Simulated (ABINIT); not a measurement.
# RbH (Fm-3m): G0W0 in ABINIT against the bands in the screening, part 2 of 2

Wanted: the cheapest bands in the screening that holds the gap of RbH (Fm-3m).

ABINIT 10.8.3; LDA and many-body steps on it, plane waves. Known limits of the many-body steps: not at the basis limit; no spin-orbit coupling.

So far. Step 2 (Screening, 4×4×4 mesh, 13 bands, screening to 106.1 eV): Local fields lower ε∞ by 12 %. Step 3 (13 bands): The gap on the mesh goes from 2.54 eV to 4.93 eV, a correction of +2.40 eV.

The database entry behind the starting cell differs from later determinations by our own check (0.1 to 0.3 % short, probably kX units), so it need not match the best structure at ambient conditions.

**5. 36 bands**

This step: G0W0 on LDA, plane waves, norm-conserving pseudopotentials.

File run.abi:

```
acell 3*1.0 Angstrom
rprim 
  0.000000000000 3.018500000000 3.018500000000
  3.018500000000 0.000000000000 3.018500000000
  3.018500000000 3.018500000000 0.000000000000
ntypat 2
znucl 37 1
natom 2
typat 1 2
xred 
  0.000000000000 0.000000000000 0.000000000000
  0.500000000000 0.500000000000 0.500000000000
pp_dirpath "pseudos"
pseudos "Rb.upf, H.upf"
ecut 31
ngkpt 4 4 4
nshiftk 1
shiftk 0 0 0
kptopt 1
chksymbreak 0
istwfk *1
occopt 1
irdwfk 1
optdriver 4
nband 36
gwcalctyp 0
ecutsigx 31
symsigma 1
nkptgw 2
kptgw 
  0.5000000000 0.0000000000 0.0000000000
  0.0000000000 0.0000000000 0.0000000000
bdgw 
  3 8
  2 9
ecuteps 3.9
irdscr 1
ppmodel 1
indata_prefix "in"
outdata_prefix "out"
tmpdata_prefix "tmp"
```

The run is started by

```
> OMP_NUM_THREADS=1 mpirun -n 4 abinit run.abi > log
```

Output:

```text
.Version 10.8.3 of ABINIT. v10.8.2 released Aug 2026.

 Symmetries : space group Fm -3 m (#225); Bravais cF (face-center cubic)
[... echo of the input left out ...]
== DATASET  1 ==================================================================
-   mpi_nproc: 4, omp_nthreads: 1 (-1 if OMP is not activated)

--- !DatasetInfo
iteration_state: {dtset: 1, }
dimensions: {natom: 2, nkpt: 8, mband: 36, nsppol: 1, nspinor: 1, nspden: 1, mpw: 3119, }
cutoff_energies: {ecut:  31.0, pawecutdg:  -1.0, }
electrons: {nelect:   1.00000000E+01, charge:   0.00000000E+00, occopt:   1.00000000E+00, tsmear:   1.00000000E-02, }

 SIGMA: Calculation of the GW corrections

 Based on a program developped by R.W. Godby, V. Olevano, G. Onida, and L. Reining.
 Incorporated in ABINIT by V. Olevano, G.-M. Rignanese, and M. Torrent.
.Using double precision arithmetic ; gwpc =  8

[... cell and pseudopotentials left out ...]
--------------------------------------------------------------------------------

 ==== K-mesh for the wavefunctions ====
 Number of points in the irreducible wedge :     8
[... list of points left out ...]
 Together with 48 symmetry operations and time-reversal symmetry
 yields    64 points in the full Brillouin Zone.

 ==== Q-mesh for screening function ====
 Number of points in the irreducible wedge :     8
[... list of points left out ...]
 Together with 48 symmetry operations and time-reversal symmetry
 yields    64 points in the full Brillouin Zone.

 vcoul_init : cutoff-mode = AUXILIARY_FUNCTION
 q-points for optical limit:   1
     1)      0.000010    0.000020    0.000030
 setmesh: FFT mesh size selected  =    45x   45x   45
          total number of points  =        91125

 Number of electrons calculated from density =   10.0000; Expected =   10.0000
[...]
number of omega for Sigma on real axis              0
 max omega for Sigma on real axis  [eV]           0.00
 zcut for avoiding poles [eV]                     0.10

 EPSILON^-1 parameters (SCR file):
 dimension of the eps^-1 matrix on file            137
 dimension of the eps^-1 matrix used               137
 number of plane-waves for wavefunctions          3119
 number of bands                                    36
 number of q-points in IBZ                           8
 number of frequencies                               2
 number of real frequencies                          1
 number of imag frequencies                          1

 matrix elements of self-energy operator (all in [eV])

 Perturbative Calculation

--- !SelfEnergy_ee
iteration_state: {dtset: 1, }
kpoint     : [   0.500,    0.000,    0.000, ]
spin       : 1
KS_gap     :    2.536
QP_gap     :    4.944
Delta_QP_KS:    2.409
data: !SigmaeeData |
     Band     E0 <VxcDFT>   SigX SigC(E0)      Z dSigC/dE  Sig(E)    E-E0       E
        3 -10.629 -15.147 -20.890   3.176   0.779  -0.283 -17.147  -2.000 -12.629
        4 -10.629 -15.147 -20.890   3.176   0.779  -0.283 -17.147  -2.000 -12.629
        5  -0.550 -10.050 -13.445   1.735   0.783  -0.278 -11.349  -1.298  -1.848
[...]
--- !SelfEnergy_ee
iteration_state: {dtset: 1, }
kpoint     : [   0.000,    0.000,    0.000, ]
spin       : 1
KS_gap     :    8.543
QP_gap     :   11.053
Delta_QP_KS:    2.510
data: !SigmaeeData |
     Band     E0 <VxcDFT>   SigX SigC(E0)      Z dSigC/dE  Sig(E)    E-E0       E
[...]
8   6.044  -8.470  -3.307  -3.064   0.823  -0.215  -6.742   1.728   7.771
        9   6.044  -8.470  -3.307  -3.064   0.823  -0.215  -6.742   1.728   7.771

== END DATASET(S) ==============================================================
================================================================================

 -outvars: echo values of variables after computation  --------
           etotal      0.0000000000E+00
            nband          36
             nkpt           8
          spgroup         225
 [... the other variables as echoed above ...]

 Calculation completed.
```

Run time: 3.4 s. Hardware: 4 MPI ranks of Arm Neoverse V2, shared host; peak memory 0.5 GiB.

This step gave:

```
G0W0 gap on the points computed              : 4.944 eV
starting gap on the mesh                     : 2.536 eV
k of the valence top                         : 0.5, 0, 0
k of the conduction bottom                   : 0.5, 0, 0
Z at the valence top                         : 0.783
Z at the conduction bottom                   : 0.838
least direct G0W0 gap on the computed points : 4.944 eV
```

Against the run before, the gap moves by +0.011 eV.

**6. Screening, 4×4×4 mesh, 78 bands, screening to 106.1 eV**

This step: RPA screening on LDA, plane waves, norm-conserving pseudopotentials.

Changes to run.abi since step 5:

```diff
@@ -23,17 +23,8 @@
 irdwfk 1
-optdriver 4
-nband 36
-gwcalctyp 0
-ecutsigx 31
-symsigma 1
-nkptgw 2
-kptgw 
-  0.5000000000 0.0000000000 0.0000000000
-  0.0000000000 0.0000000000 0.0000000000
-bdgw 
-  3 8
-  2 9
+optdriver 3
+nband 78
 ecuteps 3.9
-irdscr 1
-ppmodel 1
+inclvkb 2
+awtr 1
+symchi 1
 indata_prefix "in"
```

Output:

```text
.Version 10.8.3 of ABINIT. v10.8.2 released Aug 2026.

 Symmetries : space group Fm -3 m (#225); Bravais cF (face-center cubic)
[... echo of the input left out ...]
== DATASET  1 ==================================================================
-   mpi_nproc: 4, omp_nthreads: 1 (-1 if OMP is not activated)

--- !DatasetInfo
iteration_state: {dtset: 1, }
dimensions: {natom: 2, nkpt: 8, mband: 78, nsppol: 1, nspinor: 1, nspden: 1, mpw: 3119, }
cutoff_energies: {ecut:  31.0, pawecutdg:  -1.0, }
[...]
--------------------------------------------------------------------------------
[... chi0 elements left out ...]
 For q-point:  0.000010 0.000020 0.000030
  dielectric constant =   2.9029
  dielectric constant without local fields =   3.3190

  Average fulfillment of the sum rule on Im[epsilon] for q-point    1 :     83.55  [%]
[... wings left out ...]
  q-point number  2        q = ( 0.250000, 0.000000, 0.000000) [r.l.u.]
--------------------------------------------------------------------------------
[... chi0 elements left out ...]
  Average fulfillment of the sum rule on Im[epsilon] for q-point    2 :     92.79  [%]

 [... 6 further q-points ...]
```

Elapsed: 6.7 s, on 4 MPI ranks; peak memory 0.59 GiB; 27 s of CPU time.

This step gave:

```yaml
eps_infinity_with_local_fields_on_this_mesh_along_the_program_s_q_direction: 2.903
the_same_without_local_fields: 3.319
plasma_frequency: 15.83 eV
plane_waves_in_the_screening_matrix: 137
```

**7. 78 bands**

This step: G0W0 on LDA, plane waves, norm-conserving pseudopotentials.

Changes to run.abi since step 6:

```diff
@@ -23,8 +23,17 @@
 irdwfk 1
-optdriver 3
-nband 78
+optdriver 4
+nband 36
+gwcalctyp 0
+ecutsigx 31
+symsigma 1
+nkptgw 2
+kptgw 
+  0.5000000000 0.0000000000 0.0000000000
+  0.0000000000 0.0000000000 0.0000000000
+bdgw 
+  3 8
+  2 9
 ecuteps 3.9
-inclvkb 2
-awtr 1
-symchi 1
+irdscr 1
+ppmodel 1
 indata_prefix "in"
```

Output:

```text
.Version 10.8.3 of ABINIT. v10.8.2 released Aug 2026.

 Symmetries : space group Fm -3 m (#225); Bravais cF (face-center cubic)
[... echo of the input left out ...]
== DATASET  1 ==================================================================
-   mpi_nproc: 4, omp_nthreads: 1 (-1 if OMP is not activated)

--- !DatasetInfo
iteration_state: {dtset: 1, }
dimensions: {natom: 2, nkpt: 8, mband: 36, nsppol: 1, nspinor: 1, nspden: 1, mpw: 3119, }
cutoff_energies: {ecut:  31.0, pawecutdg:  -1.0, }
[...]
Band     E0 <VxcDFT>   SigX SigC(E0)      Z dSigC/dE  Sig(E)    E-E0       E
[...]
8   6.044  -8.470  -3.307  -3.119   0.823  -0.215  -6.787   1.683   7.727
        9   6.044  -8.470  -3.307  -3.119   0.823  -0.215  -6.787   1.683   7.727

== END DATASET(S) ==============================================================
================================================================================

 -outvars: echo values of variables after computation  --------
           etotal      0.0000000000E+00
            nband          36
             nkpt           8
          spgroup         225
 [... the other variables as echoed above ...]

 Calculation completed.
```

Run time: 3.4 s. Hardware: 4 MPI ranks; peak memory 0.5 GiB; 13 s of CPU time.

Numbers from this step:

```
G0W0 gap on the points computed              : 4.969 eV
starting gap on the mesh                     : 2.536 eV
k of the valence top                         : 0.5, 0, 0
k of the conduction bottom                   : 0.5, 0, 0
least direct G0W0 gap on the computed points : 4.969 eV
```

Against the run before, the gap moves by +0.025 eV.

**8. The runs together**

Times are wall times on 4 MPI ranks of Arm Neoverse V2, shared host, good to a factor of about two. A run's time includes the screening step that it read.

```csv
run,mesh,bands,screening cutoff (eV),DFT gap (eV),gap on the mesh (eV),direct (eV),ε∞ used,time
13 bands,4×4×4,36,106.1,2.536,4.933,4.933,2.87,5.8 s
36 bands,4×4×4,36,106.1,2.536,4.944,4.944,2.90,7.3 s
78 bands,4×4×4,36,106.1,2.536,4.969,4.969,2.90,10 s
```

**9. Results**

| Property | Result |
| --- | --- |
| 13 bands | 4.933 eV |
| 36 bands | 4.944 eV |
| 78 bands | 4.969 eV |
| known limits | not at the basis limit; no spin-orbit coupling |

**Reading.** The setting moved: bands in the screening. From 13 bands to 78 bands the gap moves by +0.04 eV. The last step still moves it by +0.025 eV. Bands and screening cutoff are coupled, so a series along one setting does not show full convergence. Bands and cutoff are finite, so the gap is not at the basis limit. The miss can reach some tenths of an eV and take either sign; the mesh is an error of its own. In the G0W0 runs levels were corrected at 2 k points alone, so a gap called «on the mesh» is the least over those, and an edge elsewhere would be missed. The many-body steps are scalar-relativistic: spin-orbit coupling is not in them.

[Paths, hosts, dates, memory and timing lines, banners, echoed tables and standing remarks are left out of the program output.]

[Logs are printed without paths, hosts, clocks, repeated set-up lines and the standing remarks that a program may print on its own settings, such as how far it seeks lower states.]

[Runs of the session that timed out or met a known fault of the program may be left out.]

[Hosts, paths, dates, database ids (printed as entryN), source tags and the programs' standing remarks are cut or masked in the printed files.]

[G0W0 gaps are taken among the corrected bands and points alone; a level outside them can change the order at an edge.]

[Where the unnamed code stands beside ABINIT at settings called matched, ABINIT's density can come from a denser mesh and the files from another edition; pairs whose starting gaps differed by over 0.03 eV were left out, so agreement reads better than it is.]
